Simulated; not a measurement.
# Cost against accuracy in the optics of NiHO2, part 2 of 2

How far do the settings move the optical read-outs of NiHO2?

DFT, PBE, plane-wave PAW, default files, scalar-relativistic, independent-particle optical response without local fields.

So far. Step 4 (Uniaxial strain, x -2.0 %): The strongest peak goes from 4.62 to 4.73 eV, at 2.1 times the base run's time. Step 6 (Biaxial strain, x -2.0 %, y -2.0 %): The strongest peak goes from 4.62 to 4.90 eV, at about the same cost.

## Step 7: Settings drawn wide

Against step 3, at the same geometry, the k-mesh and the functional change.

A run with unusual but legal settings.

This step: DFT, PBEsol, plane-wave PAW, default files, scalar-relativistic, independent-particle optical response without local fields.

input.yaml reads:

```yaml
crystal:
  lattice:
    - [3.0247212261, 0.0343333554, 0.0]
    - [1.7148490725, 2.4918687633, 0.0]
    - [0.0, 0.0, 29.9021835727]
  atoms:
    - { symbol: Ni, position: [0.5983298311, 0.5983298311, 0.2987809925], spin: 1.0 }
    - { symbol: O, position: [-0.0032617795, -0.0032617795, 0.3412533138] }
    - { symbol: O, position: [0.2533533459, 0.2533533459, 0.269419189] }
    - { symbol: H, position: [0.1387928325, 0.1387928325, 0.361748271] }
  periodic: [true, true, false]
magnetization:
  spin_polarized: true
kpoints:
  mp_grid: { grid: [7, 7, 1] }
scf:
  occupations: { method: fermi_dirac, width: 0.1 }
hamiltonian:
  xc: pbesol
  pseudopotentials: { kind: paw }
output:
  optics:
    e_range: [0, 10]
    de: 0.05
    sigma: 0.1
    drude_damping: 0.03
    nscf_kmesh: { grid: [26, 26, 1] }
    bands: { spectra_wanted_up_to: 10 }
```

The run is started by

```bash
$ dft run input.yaml --threads 4 --pin off --max-ram 8192MiB --backend cpu --events-out ev --progress --plain --runs-dir out
```

Numbers of over 12 decimals in the logs are rounded to 6 here.

Log:

```text
[...]
Crystal: 4 atoms, lattice volume = 223.618 Å³
Basis set: ecut = 420 eV, 4343 PW (Γ)
Bands: 20, of which v1, the nominal top of the filled ones, is band 16 counted from 1 (15 counted from 0)
Symmetry: 2 space group operations
[...]
k-points: 16 of 49 (time reversal used)
[...]
Starting moments: Σ|m| = 1 μB on 1 of 4 sites
[...]
SCF iter   1: F=—  HF=-6941.915093 eV  |F-HF|=—  |Δ(HF+E_count)|=         —  Δρ=3.92e-2 (↑3.92e-2 ↓3.85e-2)  dr2=9.88e0  dr2_m=3.48e-1  M=1.084 μB ∫|m|=1.104 μB  β_m=0.30  ethr=3.10e-3  ⟨swp⟩=10.2  Hψ=4619  notcnv=0
[...]
SCF iter  16: F=-6940.007828 eV  HF=-6940.007828 eV  |F-HF|=4.55e-11  |Δ(HF+E_count)|=  8.82e-11  Δρ=2.93e-8 (↑2.00e-8 ↓2.93e-8)  dr2=3.67e-12  dr2_m=1.36e-13  M=0.739 μB ∫|m|=0.770 μB  ethr=1.00e-12  ⟨swp⟩=6.5  Hψ=3136  notcnv=0
SCF 1 converged in 16 iterations: F = -6940.007828 eV  dr2 = 3.67e-12
[...]
WARN: output.optics: on 12 of the rows wanted, those up to 10.000 eV, the energy-loss function is not bounded in the bands left out, and is left empty along some axis. In full: what the bands over the 40 summed would add to eps1, eps2 and the energy-loss function is held between a lower and an upper bound (12 Lanczos steps). eps1, eps2 and their loss function (loss_summed_bands) are given on every row as the summed b [...]
SCF converged after 16 iterations
Magnetization: 0.7389 μB (15.8695 up, 15.1305 down)
Absolute magnetization: 0.7710 μB (∫|ρ↑−ρ↓|, with the PAW one-centre terms)
[...]
Per-site moments (μB) at R_I (Å): [(0.496101, 0.760935), (0.00218473, 0.403673), (0.171995, 0.760935), (0.0017381, 0.403673)]
Free energy (F): -6940.007828 eV
[...]
Internal energy: -6939.960050 eV  (E = F + TS)
E sigma→0 (E₀):  -6939.983939 eV
Entropy (-TS):   -0.047778 eV (-11.944 meV/atom)
Fermi energy:    -5.512543 eV
[...]
--- Band table (eV; the first three rows and the last of 32) ---
  k-point 0 ↑: bands = [... 12 lower, -7.6037, -6.9805, -6.3211, -5.2429, -4.2727, -2.8550, -1.6172, -0.8131]
  k-point 1 ↑: bands = [... 12 lower, -7.7414, -6.9548, -6.1924, -5.4437, -4.6995, -2.2558, -1.0924, -0.2469]
  k-point 2 ↑: bands = [... 12 lower, -7.5884, -7.0130, -6.5559, -5.6886, -4.9868, -0.8556, 0.4032, 1.2414]
  k-point 15 ↓: bands = [... 12 lower, -7.0239, -6.6888, -6.2758, -5.6253, -4.4453, 1.0165, 3.0032, 3.8648]
  the weakly bound empty levels are not read free of the cell's end (no_gap_told)
```

Run time: 3.2 min. Hardware: 4 threads of Arm Neoverse V2, shared host; peak memory 4 GiB.

The run finished with changed settings (kpoints.mp_grid.grid = [7, 7, 1] and hamiltonian.xc = "pbesol"); it serves as a test.

The strongest peak hardly moves (4.621 to 4.625 eV), at about the same cost.

The absorbance of the free sheet, E ∥ x has structure finer than the step of the table below, so its rows give means over 0.5 eV, whole bins alone (the curve runs from 0.3 to 10 eV). Peaks (eV: height): sound run 1.65: 6.14, 2.65: 4.24, 4.60: 7.56, 5.50: 4.53, 6.15: 3.96, 8.10: 3.08; this run 1.10: 4.78, 1.55: 6.47, 2.60: 4.20, 3.75: 4.96, 4.65: 7.38, 5.50: 4.39, 6.10: 4.07.

The runs together, line E ∥ x. Table of absorbance of the free sheet, E ∥ x by photon energy; means over each step:

```csv
photon energy (eV),sound run (%),this run (%)
1.0,3.33,4.03
1.5,5.10,5.40
2.0,5.30,4.84
2.5,3.29,3.29
3.0,1.70,1.28
3.5,1.82,1.84
4.0,4.41,4.23
4.5,5.71,5.55
5.0,3.58,3.63
5.5,3.72,3.65
6.0,3.46,3.62
6.5,2.24,2.34
7.0,1.62,1.78
7.5,1.79,1.93
8.0,2.52,2.77
8.5,2.62,2.53
9.0,2.62,2.63
9.5,2.48,2.55
```

## Step 8: Coarser mesh, 10×10×1

The spectrum is a sum over the zone, so the mesh is the first thing to converge.

This step: DFT, PBE, plane-wave PAW, default files, scalar-relativistic, independent-particle optical response without local fields.

Edit input.yaml of step 7 so:

```diff
@@ -14,3 +14,3 @@
 kpoints:
-  mp_grid: { grid: [7, 7, 1] }
+  mp_grid: { grid: [14, 14, 1] }
 scf:
@@ -18,3 +18,3 @@
 hamiltonian:
-  xc: pbesol
+  xc: pbe
   pseudopotentials: { kind: paw }
@@ -26,3 +26,3 @@
     drude_damping: 0.03
-    nscf_kmesh: { grid: [26, 26, 1] }
+    nscf_kmesh: { grid: [10, 10, 1] }
     bands: { spectra_wanted_up_to: 10 }
```

Log:

```text
[...]
Crystal: 4 atoms, lattice volume = 223.618 Å³
Basis set: ecut = 420 eV, 4343 PW (Γ)
Bands: 20, of which v1, the nominal top of the filled ones, is band 16 counted from 1 (15 counted from 0)
[...]
k-points: 57 of 196 (time reversal used)
[...]
SCF 1 converged in 17 iterations: F = -6988.228696 eV  dr2 = 5.18e-13
[...]
SCF converged after 17 iterations
Magnetization: 0.8432 μB (15.9216 up, 15.0784 down)
[...]
Free energy (F): -6988.228696 eV
[...]
Fermi energy:    -5.483134 eV
[...]
(head of the table of spectra)
# intraband_term = drude
# n_periodic_directions = 2
[...]
# eps1_interband_at_0_completed(xx yy zz) = 3.351072 3.215153 1.703597
# k_sum = mesh_cells
# eps2_relative_error = 0.0031
# drude_weight_relative_error = 0.0131
# eps1_interband_at_0_relative_error = 0.0037
# f_sum_interband_n_eff(xx yy zz) = 8.634382 8.697458 8.220070
# f_sum_interband_n_eff_momentum_only(xx yy zz) = 7.539142 7.398083 7.084698
# fermi_ev = -5.483082
# fermi_mp_grid = 10 10 1
# fermi_mp_shift = 0 0 0
# occupation_method = fermi_dirac
# smearing_width_ev = 1e-1
# drude_damping_ev = 3e-2
[...]
# drude_plasma_energy_ev(xx yy zz) = 0.631966 0.448279 0.000000
# f_sum_intraband_n_eff(xx yy zz) = 0.064771 0.032590 0.000000
# f_sum_n_eff(xx yy zz) = 8.699153 8.730049 8.220070 of n_electrons = 31.000000
```

The job ended after 64 s (4 threads; peak memory 1.5 GiB; 4.2 min of CPU time).

This step gave:

```
magnetization                                       : 0.8432 μB
absolute magnetization                              : 0.8804 μB
site moments                                        : 0.5766, 0.003206, 0.1838, 0.002072 μB
strongest absorbance peak                           : 4.621 eV
peak absorbance                                     : 7.651 %
spectra valid up to                                 : 15.14 eV
program's estimate of the k-sum error in Im epsilon : 0.31 %
electrons in the f-sum                              : 8.699
```

The absorbance of the free sheet, E ∥ x has structure finer than the step of the table below, so its rows give means over 0.25 eV, whole bins alone (the curve runs from 0.3 to 10 eV). Peaks (eV: height): base run 1.650: 6.14, 2.650: 4.24, 4.600: 7.56, 5.500: 4.53, 6.150: 3.96, 8.100: 3.08; coarser mesh, 10×10×1 1.650: 6.14, 2.650: 4.24, 4.600: 7.57, 5.500: 4.53, 6.150: 3.96, 8.100: 3.08.

The runs together, line E ∥ x. Absorbance of the free sheet, E ∥ x against photon energy; means over each step:

```csv
photon energy (eV),base run (%),"coarser mesh, 10×10×1 (%)"
0.50,0.358,0.358
0.75,1.44,1.44
1.00,3.34,3.34
1.25,4.53,4.53
1.50,4.98,4.98
1.75,5.98,5.98
2.00,5.66,5.66
2.25,3.50,3.50
2.50,3.04,3.04
2.75,3.44,3.44
3.00,1.53,1.53
3.25,0.801,0.801
3.50,1.29,1.29
3.75,4.42,4.42
4.00,4.26,4.26
4.25,4.38,4.39
4.50,5.78,5.78
4.75,5.75,5.75
5.00,3.41,3.41
5.25,3.06,3.06
5.50,4.22,4.22
5.75,2.97,2.97
6.00,3.58,3.58
6.25,3.49,3.48
6.50,2.08,2.08
6.75,1.66,1.66
7.00,1.58,1.58
7.25,1.69,1.69
7.50,1.79,1.79
7.75,1.93,1.93
8.00,2.64,2.64
8.25,2.85,2.85
8.50,2.52,2.52
8.75,2.70,2.70
9.00,2.58,2.58
9.25,2.52,2.52
9.50,2.44,2.44
9.75,2.58,2.58
```

The strongest peak stays at 4.62 eV, in 32 % of the base run's time.

## Step 9: Cost and result

Missteps, static runs and runs along another axis are left out of this table.

Times are for 4 threads of Arm Neoverse V2, shared host. The runs compared:

```csv
no.,run,strongest absorbance peak (eV),time,memory (GiB)
1,spectrum,4.621,3.3 min,4.0
2,"uniaxial strain, x -2.0 %",4.730,6.9 min,6.9
3,"biaxial strain, x -2.0 %, y -2.0 %",4.899,3.2 min,3.8
4,"coarser mesh, 10×10×1",4.621,64 s,1.5
```

## Step 10: Summary of results

| Quantity | Value |
| --- | --- |
| strongest absorbance peak | 4.62 eV |
| peak absorbance | 7.65 % |

**Reading.** In the base run the highest peak of the absorbance, the carriers’ rise at the lowest energies apart, is 7.6 % of normally incident light, at 4.62 eV (E ∥ x, up to 10 eV). The carriers' damping of 0.03 eV is typed, not computed; it shapes the response at the lowest energies. The magnetic state comes from one start and need not be the lowest. In the base run the cell is 29.9 Å high, and the in-plane polarisability is (ε − 1) times that height over 4π; a run in another cell uses its own height. Bands touch or overlap by little at this level, so the carriers are few and their weight hangs on smearing, mesh and functional. The Fermi-Dirac width of 0.1 eV acts as an electron temperature of 1200 K in the carriers' term.

[Logs are printed without paths, hosts, clocks, repeated set-up lines and the standing remarks that a program may print on its own settings, such as how far it seeks lower states.]

[Hosts, paths, dates, database ids (printed as entryN), source tags and the programs' standing remarks are cut or masked in the printed files.]
